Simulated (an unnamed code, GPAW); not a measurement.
# Energy-loss spectra of ZrF (model structure) at finite momentum

What would EELS show for ZrF (model structure) at finite q? The cell was made here by substitution or stacking, whether or not such a phase is known. The cell is first relaxed with the unnamed code.

Method: DFT, RPBE, plane-wave PAW (GPAW data sets), scalar-relativistic, RPA, finite momentum transfer, in GPAW 26.7.0.

## 1. Set-up

The cell holds 4 atoms: 2 Zr and 2 F. Cell: a = 2.911 Å, b = 2.911 Å, c = 35.563 Å, α = 90.0°, β = 90.0°, γ = 60.0°. All Cl replaced by F in a single layer of ZrCl. Vacuum lies along c. The height across the vacuum is the one that the program set for its solve, not the one typed.

## 2. Relaxation

Spectra hang on bond lengths, so the cell is first brought to its minimum.

This step: DFT, RPBE, plane-wave PAW, default files, scalar-relativistic, relaxation (unnamed code).

Input file input.yaml:

```yaml
crystal:
  lattice:
    - [2.9114259908, -2.9e-09, 0.0]
    - [1.4557129979, 2.5213688678, 0.0]
    - [0.0, 0.0, 22.888944]
  atoms:
    - { symbol: Zr, position: [0.3333333333, 0.3333333333, 0.53885009] }
    - { symbol: Zr, position: [0.6666666667, 0.6666666667, 0.46114991] }
    - { symbol: F, position: [0.0, 0.0, 0.37151623] }
    - { symbol: F, position: [0.0, 0.0, 0.62848377] }
  periodic: [true, true, false]
kpoints:
  mp_grid: { grid: [9, 9, 1] }
scf:
  occupations: { method: fermi_dirac, width: 0.05 }
hamiltonian:
  xc: rpbe
output:
  forces: true
  stress: true
relax:
  f_tol: 0.02
  max_steps: 50
  cell: {}
```

The run is started by

```sh
$ dft run input.yaml --threads 1 --pin off --max-ram 4096MiB --backend cpu --events-out ev --progress --plain --runs-dir out
```

Numbers of over 12 decimals in the logs are rounded to 6 here.

The program printed:

```text
[...]
cell:  # Å, volume = 337.7205 Å³
    - [3.311399, -3.290869201969974e-9, 0]
    - [1.655700, 2.867756, 0]
    - [0, 0, 35.563431]
  atoms:
    - { symbol: Zr, position: [0.333333, 0.333333, 0.355344] }
    - { symbol: Zr, position: [0.666667, 0.666667, 0.288265] }
    - { symbol: F, position: [6.455375838001014e-18, -3.2276879245563666e-18, 0.251478] }
    - { symbol: F, position: [-6.455375838001014e-18, 3.2276879245563666e-18, 0.392131] }
[key lines of the parts left out:]
SCF converged after 6 iterations
Free energy (F): -10005.716516 eV
Fermi energy:    -3.390777 eV
P = ½ c Tr σ = -0.0026 N/m
```

Run time: 81 s. Hardware: 1 thread of Arm Neoverse V1, shared host; peak memory 0.51 GiB.

With the open boundary the program solves in a cell lengthened to 35.6 Å along the normal; volumes below are of that cell.

Relaxation path:

```csv
step,energy less that of the first step (eV),largest force component (eV/Å),volume (Å³)
1,0.0000,15.2612,261.06
2,-5.1176,7.0780,264.42
3,-7.2163,1.3426,275.23
4,-7.8725,0.1065,298.16
5,-8.0635,0.1176,320.17
6,-8.0682,0.1385,323.04
7,-8.0711,0.0291,324.31
8,-8.0710,0.0007,324.57
9*,-8.2343,0.0112,324.57
10,-8.2623,0.1878,335.74
11,-8.2637,0.0328,337.47
12,-8.2637,0.0044,337.43
13*,-8.2708,0.0029,337.43
14,-8.2707,0.0006,337.72
15*,-8.2708,0.0006,337.72
```

Relaxation steps marked * repeat the geometry before them on a plane-wave basis chosen anew for their cell, so energy and pressure can jump there.

The run keeps the 12 symmetry operations that it works with, so distortions that break them were not tested.

```
cell as run  before  after   change
      a (Å)   2.911  3.311  +13.7 %
      b (Å)   2.911  3.311  +13.7 %
```

The atoms that moved most (Å, along periodic axes as changes of fractional coordinates times the final cell, across vacuum about the mean position):

```
atom     dx     dy      dz  length
  F3  0.000  0.000   0.440   0.440
  F4  0.000  0.000  -0.440   0.440
 Zr2  0.000  0.000  -0.304   0.304
 Zr1  0.000  0.000   0.304   0.304
```

Final coordinates:

```xyz
4
Lattice="3.3114 0.0000 0.0000 1.6557 2.8678 0.0000 0.0000 0.0000 35.5634" Properties=species:S:1:pos:R:3
Zr    1.6557    0.9559   12.6372
Zr    3.3114    1.9118   10.2517
F     0.0000    0.0000    8.9434
F     0.0000    0.0000   13.9455
```

The relaxation ends with a largest force component of 6.0e-4 eV/Å.

## 3. Ground state

The self-consistent density comes first; it also tells whether there is a gap, which decides the occupations and the need for a Drude term.

This step: DFT, RPBE, plane-wave PAW (GPAW data sets), scalar-relativistic, ground state (GPAW 26.7.0).

The cell differs from the one that the last finished run ended in (c 35.563 → 22.889 Å).

Input file gs.py:

```python
from ase import Atoms
from ase.dft.bandgap import bandgap
from gpaw import GPAW, PW, FermiDirac

atoms = Atoms(['Zr', 'Zr', 'F', 'F'],
              cell=[[3.311399390343, -0.000000003295, 0.000000000000],
                    [1.655699698025, 2.867755992465, 0.000000000000],
                    [0.000000000000, 0.000000000000, 22.888944000000]],
              scaled_positions=[[0.333333333333, 0.333333333333, 0.552110918500],
                                [0.666666666667, 0.666666666667, 0.447889081500],
                                [0.000000000000, 1.000000000000, 0.390731353800],
                                [1.000000000000, 0.000000000000, 0.609268646200]],
              pbc=[True, True, False])
atoms.calc = GPAW(mode=PW(450), xc='RPBE', kpts={'size': (8, 8, 1), 'gamma': True},
                  occupations=FermiDirac(0.05), maxiter=150, txt='gs.txt')
print('energy (eV)', atoms.get_potential_energy())
print('Fermi level (eV)', atoms.calc.get_fermi_level())
print('valence electrons', atoms.calc.get_number_of_electrons())
print('gap (eV)', bandgap(atoms.calc, output=None)[0])
print('direct gap (eV)', bandgap(atoms.calc, direct=True, output=None)[0])
atoms.calc.write('gs.gpw')
```

The run is started by

```sh
$ OMP_NUM_THREADS=1 python gs.py
```

The program printed:

```text
__  _  _
 | _ |_)|_||  |
 |__||  | ||/\| - 26.7.0

Versions:
  Python: 3.12.14
  ASE:    3.29.0
  Numpy:  2.5.5
  Scipy:  1.18.1
  Libxc:  7.0.0

Input parameters:
  mode=PW(ecut=450.000000),
  kpts=MonkhorstPack(size=(8, 8, 1), gamma=True),
  maxiter=150,
  occupations=Occupations(name='fermi-dirac', width=0.05, fixmagmom=False),
  xc=XC(name='RPBE')

Diagonalizing LCAO Hamiltonian
Converting LCAO to pw mode

[...]
|          0 |       -49.690 |     2.000 |
|        ... |               |           |
|         10 |        -7.575 |     2.000 |
|         11 |        -7.474 |     2.000 |
[...]
|         25 |         2.204 |     0.000 |
|         26 |         2.678 |     0.000 |

No gap
No difference between direct/indirect transitions
vacuum-level: 3.651  # V

--- standard output ---
energy (eV) -25.436112
Fermi level (eV) 0.259707
valence electrons 38.0
gap (eV) 0.0
direct gap (eV) 0.0
[key lines of the parts left out:]
Converged in 11 steps
Free energy:     -25.438306
dipole moment: (-9.932260, -17.203181, 0.000010)  # |e|*Ang
```

This step gave:

```
energy       : -25.44 eV
Fermi energy : 0.2597 eV
electrons    : 38
```

There are states at the Fermi level within the smearing, so the occupations stay smeared.

## 4. Bands for the response

The response needs many more empty bands than the density does.

This step: DFT, RPBE, plane-wave PAW (GPAW data sets), scalar-relativistic, bands at fixed density (GPAW 26.7.0).

Input file nscf.py:

```python
from ase.dft.bandgap import bandgap
from gpaw import GPAW, FermiDirac

calc = GPAW('gs.gpw').fixed_density(kpts={'size': (30, 30, 1), 'gamma': True}, nbands=66, convergence={'bands': 60},
                                    occupations=FermiDirac(0.05), txt='nscf.txt')
print('gap (eV)', bandgap(calc, output=None)[0])
print('direct gap (eV)', bandgap(calc, direct=True, output=None)[0])
print('top band over the Fermi level (eV)', min(calc.get_eigenvalues(kpt=k)[59] for k in range(len(calc.get_ibz_k_points()))) - calc.get_fermi_level())
calc.write('full.gpw', mode='all')
```

The run is started by

```sh
$ OMP_NUM_THREADS=1 python nscf.py
```

The program printed:

```text
Diagonalizing LCAO Hamiltonian
Converting LCAO to pw mode
convergence criteria:
- Maximum integral of absolute [eigenst]ate change: 4e-08 eV^2 / valence electron
maximum number of iterations: 150

SCF iterations
|iter     |      energy | eigst |  dens |
|iter:   1||             | +3.17 |       |
|iter:   2||             | +1.97 |       |
|iter:   3||             | +1.00 |       |
[...]
|iter:  15||             | -6.68 |       |
|iter:  16||             | -7.11 |       |
|iter:  17||             | -7.47c|       |
SCF steps: 17
  __  _  _
 | _ |_)|_||  |
 |__||  | ||/\| - 26.7.0

Versions:
  Python: 3.12.14
  ASE:    3.29.0
  Numpy:  2.5.5
  Scipy:  1.18.1
  Libxc:  7.0.0

Input parameters:
  mode=PW(ecut=450.000000),
  convergence={'bands': 60},
  gpts=array([ 18,  18, 112]),
  kpts=MonkhorstPack(size=(30, 30, 1), gamma=True),
  maxiter=150,
  nbands=66,
  occupations=Occupations(name='fermi-dirac', width=0.05, fixmagmom=False),
  parallel={},
  xc=XC(name='RPBE')

--- standard output ---
gap (eV) 0.0
direct gap (eV) 0.0
top band over the Fermi level (eV) 16.600062
```

## 5. Loss at finite momentum

The inverse dielectric function at finite momentum is what electrons and inelastic X-rays measure.

This step: DFT, RPBE, plane-wave PAW (GPAW data sets), scalar-relativistic, RPA, finite momentum transfer (GPAW 26.7.0).

Input file eels.py:

```python
import numpy as np
from gpaw.response.df import DielectricFunction

df = DielectricFunction('full.gpw', frequencies={'type': 'nonlinear', 'domega0': 0.03, 'omega2': 8},
                        ecut=30,
                        eta=0.1,
                        nbands=60,
                        truncation='2D',
                        txt='df.txt')
for i, q_c in enumerate([[0.0666666667, 0.0000000000, 0.0000000000], [0.1000000000, 0.0000000000, 0.0000000000], [0.2000000000, 0.0000000000, 0.0000000000], [0.3333333333, 0.0000000000, 0.0000000000], [0.5000000000, 0.0000000000, 0.0000000000]]):
    df.get_eels_spectrum(xc='RPA', q_c=np.array(q_c), filename=f'eels_{i}.csv')
```

The run is started by

```sh
$ OMP_NUM_THREADS=1 python eels.py
```

The program printed:

```text
Using integrator: PointIntegrator
NonLinearFrequencyDescriptor(from 0.000 to 71.584 eV, 508 points)
Nonperiodic BCs:  [False False  True]
Using integrator: PointIntegrator
NonLinearFrequencyDescriptor(from 0.000 to 71.584 eV, 508 points)
Nonperiodic BCs:  [False False  True]
Using integrator: PointIntegrator

Calculating chi0 body with:
    Ground state adapter containing:
    Number of spins: 1
    Number of kpoints: 900
    Number of irreducible kpoints: 91
    Number of completely occupied states: 18
    Number of partially occupied states: 21

    Linear response parametrization:
    q_c: [0.0666666667, 0.0, 0.0]
    Number of frequency points: 508
    Planewave cutoff: 30.0
    Number of bands: 60
    Number of planewaves: 99
    Broadening (eta): 0.1

Integrating chi0 body.

Symmetries of q_c:
    Direct symmetries (Uq -> q): 2
    Indirect symmetries (TUq -> q): 0
In total 2 allowed symmetries.

465 groups of equivalent kpoints. 48.333333% reduction.

Integral kind: spectral function
```

Numbers from this step:

- centre of weight of the strongest loss peak in the window: 11.98 eV

The loss function −Im 1/ε(q,E) has structure finer than the step of the table below, so its rows give means over 0.5 eV, whole bins alone (the curve runs from 0 to 16.5 eV). Peaks (eV: height): q = 0.15 Å⁻¹ 6.28: 0.865, 7.15: 0.764, 12.02: 1.06; q = 0.22 Å⁻¹ 7.27: 0.567, 12.10: 0.824; q = 0.44 Å⁻¹ 7.21: 0.329, 12.50: 0.467; q = 0.73 Å⁻¹ 7.15: 0.171, 8.58: 0.170, 13.95: 0.312.

The momentum lies along (0.87, -0.50, 0.00); shown as far as the bands summed reach, 17 eV; for a sheet the height is as the program scales it. Table of loss function −Im 1/ε(q,E) by energy loss; means over each step:

```csv
energy loss (eV),q = 0.15 Å⁻¹,q = 0.22 Å⁻¹,q = 0.44 Å⁻¹,q = 0.73 Å⁻¹
0.5,0.0663,0.0307,0.00709,0.00167
1.0,0.0902,0.0490,0.0124,0.00392
1.5,0.107,0.0598,0.0193,0.00616
2.0,0.116,0.0693,0.0284,0.0127
2.5,0.102,0.0631,0.0302,0.0169
3.0,0.0974,0.0605,0.0327,0.0233
3.5,0.181,0.104,0.0523,0.0396
4.0,0.359,0.202,0.0897,0.0579
4.5,0.448,0.257,0.104,0.0620
5.0,0.388,0.244,0.114,0.0674
5.5,0.425,0.258,0.121,0.0686
6.0,0.641,0.375,0.168,0.0886
6.5,0.697,0.462,0.192,0.117
7.0,0.714,0.517,0.286,0.164
7.5,0.552,0.427,0.239,0.133
8.0,0.510,0.389,0.209,0.117
8.5,0.442,0.355,0.213,0.147
9.0,0.426,0.331,0.199,0.139
9.5,0.373,0.288,0.176,0.120
10.0,0.440,0.318,0.183,0.123
10.5,0.594,0.413,0.223,0.149
11.0,0.699,0.503,0.271,0.174
11.5,0.790,0.565,0.286,0.186
12.0,0.997,0.770,0.396,0.238
12.5,0.855,0.764,0.455,0.273
13.0,0.687,0.692,0.448,0.280
13.5,0.565,0.585,0.438,0.286
14.0,0.509,0.557,0.440,0.304
14.5,0.387,0.436,0.394,0.272
15.0,0.331,0.358,0.323,0.238
15.5,0.311,0.338,0.310,0.224
16.0,0.331,0.349,0.317,0.235
```

## 6. Summary of results

```json
{"centre of weight of the strongest loss peak in the window (loss at finite momentum, q = 0.15 per Å)": "12.0 eV"}
```

At q = 0.15 Å⁻¹ the loss function has distinct maxima near 6.3 eV, 7.1 eV, 8.0 eV and 12.0 eV. Heights and fine structure depend on the k-mesh and the broadening typed. The run has no spin polarisation; a magnetic or correlated state could open a gap and remove the low-energy features. The window ends at 17 eV, and stronger loss can lie above it. 

[Machine, clock and banner lines and Python warnings are left out of the logs.]

[Logs are printed without paths, hosts, clocks, repeated set-up lines and the standing remarks that a program may print on its own settings, such as how far it seeks lower states.]

[Hosts, paths, dates, database ids (printed as entryN), source tags and the programs' standing remarks are cut or masked in the printed files.]
